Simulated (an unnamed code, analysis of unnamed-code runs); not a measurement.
# BaCd2P2 (P-3m1), nudged elastic band: V_Cd hop (3.2 Å) (q = −2), part 2 of 3

Aim: the barrier of one jump in BaCd2P2 (P-3m1) at charge −2: V_Cd hop (3.2 Å). The model is a cell of 40 host atoms with 1 Cd taken out; Cd is the atom that moves.

unnamed code; plane-wave PAW DFT, PBEsol; nudged elastic band between two relaxed defect structures at fixed charge in a uniform background.

So far: The starting structure; Relaxation of the start point, charge −2.

## Step 3: Relaxation of the end point, charge −2

Level of this step: plane-wave PAW DFT, PBEsol; relaxation of all atoms of a defect supercell at fixed charge in a uniform background (unnamed code).

The end point is relaxed in the same cell and settings, so that the two energies compare. Atoms more than 3.2 Å from the middle of the hop start where the first relaxation left them, the nearer ones on or close to their ideal places, with small random displacements.

File qm2.end/input.yaml:

```yaml
crystal:
  lattice:
    - [8.73635088, 6.0e-08, 0.0]
    - [-4.36817549, 7.56590177, 0.0]
    - [0.0, 0.0, 14.93468606]
  atoms:
    - { symbol: Ba, position: [-0.00054352, 0.00105307, -0.00763624] }
    - { symbol: Cd, position: [0.33269151, 0.16561361, 0.18246634] }
[... 5 atom lines left out ...]
    - { symbol: Cd, position: [0.17685316, 0.35551122, 0.80731763] }
[... 1 atom line left out ...]
    - { symbol: P, position: [0.17046445, 0.34238606, 0.63288194] }
[... 6 atom lines left out ...]
    - { symbol: Cd, position: [0.17661596, 0.82420199, 0.8075078] }
    - { symbol: P, position: [0.33333333, 0.66666667, 0.86741517] }
    - { symbol: P, position: [0.16313744, 0.83482133, 0.63267991] }
[... 5 atom lines left out ...]
    - { symbol: Ba, position: [0.49651098, -0.00808729, 0.507195] }
    - { symbol: Cd, position: [0.83896628, 0.15910092, 0.67845377] }
[... 1 atom line left out ...]
    - { symbol: P, position: [0.83709241, 0.16357044, 0.86202575] }
[... 7 atom lines left out ...]
    - { symbol: Cd, position: [0.83493888, 0.6745397, 0.67931622] }
    - { symbol: Cd, position: [0.333333, 0.666667, 0.684844] }
    - { symbol: P, position: [0.83685214, 0.66738887, 0.86260138] }
    - { symbol: P, position: [0.66666667, 0.83333333, 0.63258483] }
total_charge: -2
basis:
  ecutwfc: 420
  xc_grid: 2
hamiltonian:
  xc: pbesol
kpoints:
  mp_grid: { grid: [1, 1, 1], shift: [0.25, 0.25, 0.25] }
scf:
  occupations: { method: fixed }
  max_iter: 100
output:
  forces: true
relax:
  f_tol: 0.015
  max_steps: 70
  random_displacement: { amplitude: 0.01, seed: 8587 }
```

Command:

```
> dft run input.yaml --threads 4 --pin off --max-ram 7536MiB --backend cpu --events-out ev --progress --plain --runs-dir out
```

Numbers of over 12 decimals in the logs are rounded to 6 here.

What it wrote:

```text
[...]
Crystal: 39 atoms, lattice volume = 987.158 Å³
Basis set: ecut = 420 eV, 19339 PW (Γ), exchange–correlation on 120×120×200 points (8 copies of the dense FFT grid, shifted against one another)
Bands: 278, of which v1, the nominal top of the filled ones, is band 231 counted from 1 (230 counted from 0)
Symmetry: 1 space group operations
k-points: 1
[...]
SCF iter   1: F=—  HF=-181510.692585 eV  |F-HF|=—  |Δ(HF+E_count)|=         —  Δρ=2.38e-2  dr2=8.68e0  ethr=1.77e-3  ⟨swp⟩=7.0  Hψ=1070  notcnv=0  defer=44
[...]
SCF iter   8: F=-181508.386011 eV  HF=-181508.386011 eV  |F-HF|=1.72e-7  |Δ(HF+E_count)|=   1.49e-5  Δρ=1.15e-5  dr2=2.19e-6  ethr=1.22e-9  ⟨swp⟩=6.0  Hψ=1210  notcnv=0
SCF 1 converged in 8 iterations: F = -181508.386011 eV  dr2 = 2.19e-6
[...]
- { symbol: P, position: [0.164918, 0.835139, 0.132129] }
    - { symbol: Ba, position: [0.000644, 0.499018, 0.505397] }
    - { symbol: Cd, position: [0.165481, 0.825453, 0.818526] }
    - { symbol: P, position: [0.345452, 0.672713, 0.864675] }
    - { symbol: P, position: [0.163468, 0.832571, 0.635090] }
    - { symbol: Ba, position: [0.501014, 0.001028, -0.006783] }
    - { symbol: Cd, position: [0.834391, 0.167359, 0.179962] }
[...]
- { symbol: Ba, position: [0.500716, 0.000101, 0.502368] }
[...]
- { symbol: Ba, position: [0.503854, 0.508356, -0.009253] }
    - { symbol: Cd, position: [0.833860, 0.666054, 0.179881] }
    - { symbol: Cd, position: [0.667453, 0.834578, 0.316676] }
    - { symbol: P, position: [0.836444, 0.665411, 0.364225] }
    - { symbol: P, position: [0.664870, 0.834975, 0.133842] }
    - { symbol: Ba, position: [0.500981, 0.498970, 0.501909] }
    - { symbol: Cd, position: [0.823517, 0.675854, 0.690311] }
    - { symbol: Cd, position: [0.355117, 0.676342, 0.690105] }
    - { symbol: P, position: [0.837190, 0.665221, 0.865134] }
    - { symbol: P, position: [0.665715, 0.834330, 0.623298] }
[key lines of the parts left out:]
SCF converged after 7 iterations
Free energy (F): -181509.179312 eV
Fermi energy:    9.160612 eV
```

Wall time 26 s (4 threads of AMD EPYC 9R45, shared host); peak memory 1.7 GiB; 94 s of CPU time.

Relaxation path:

| step | energy less that of the first step (eV) | largest force component (eV/Å) |
| --- | --- | --- |
| 1 | 0.0000 | 1.0503 |
| 2 | -0.7200 | 0.2710 |
| 3 | -0.6572 | 0.6833 |
| 4 | -0.6993 | 0.2576 |
| 5 | -0.7916 | 0.0359 |
| 6 | -0.7933 | 0.0116 |

Relaxation steps 3, 4 were tried and not accepted.

The atoms that moved most (Å, from the sites as typed, ahead of the random displacement, the mean shift of all atoms taken out):

| atom | dx | dy | dz | length |
| --- | --- | --- | --- | --- |
| Cd26 | -0.076 | -0.113 | 0.177 | 0.224 |
| Cd8 | -0.075 | -0.110 | 0.177 | 0.222 |
| Cd36 | -0.107 | 0.009 | 0.163 | 0.195 |
| Cd17 | -0.104 | 0.009 | 0.163 | 0.193 |
| Cd37 | 0.147 | 0.072 | 0.077 | 0.181 |
| P39 | -0.014 | 0.007 | -0.140 | 0.141 |
| P18 | 0.078 | 0.045 | -0.042 | 0.100 |
| Ba25 | 0.000 | 0.061 | -0.074 | 0.096 |

Neighbours of Cd37 at the end:

| atom | distance (Å) |
| --- | --- |
| P39 | 2.553 |
| P18 | 2.608 |
| P10 | 2.704 |
| P19 | 2.762 |
| Cd8 | 3.195 |
| Cd17 | 3.206 |
| Ba25 | 3.726 |
| Ba35 | 3.728 |

Numbers from this step:

* free energy: -181509.1793 eV
* r.m.s. move of the farther half of the atoms: 0.05266 Å
* largest move from the ideal geometry of this structure, a common shift of the far atoms taken out: 0.2154 Å

The relaxation gained 0.793 eV and ended with a largest force component of 0.012 eV/Å. The end lies within 1 meV of the start.

(Continued in part 3 of 3.)

[Logs are printed without paths, hosts, clocks, repeated set-up lines and the standing remarks that a program may print on its own settings, such as how far it seeks lower states.]

[Hosts, paths, dates, database ids (printed as entryN), source tags and the programs' standing remarks are cut or masked in the printed files.]
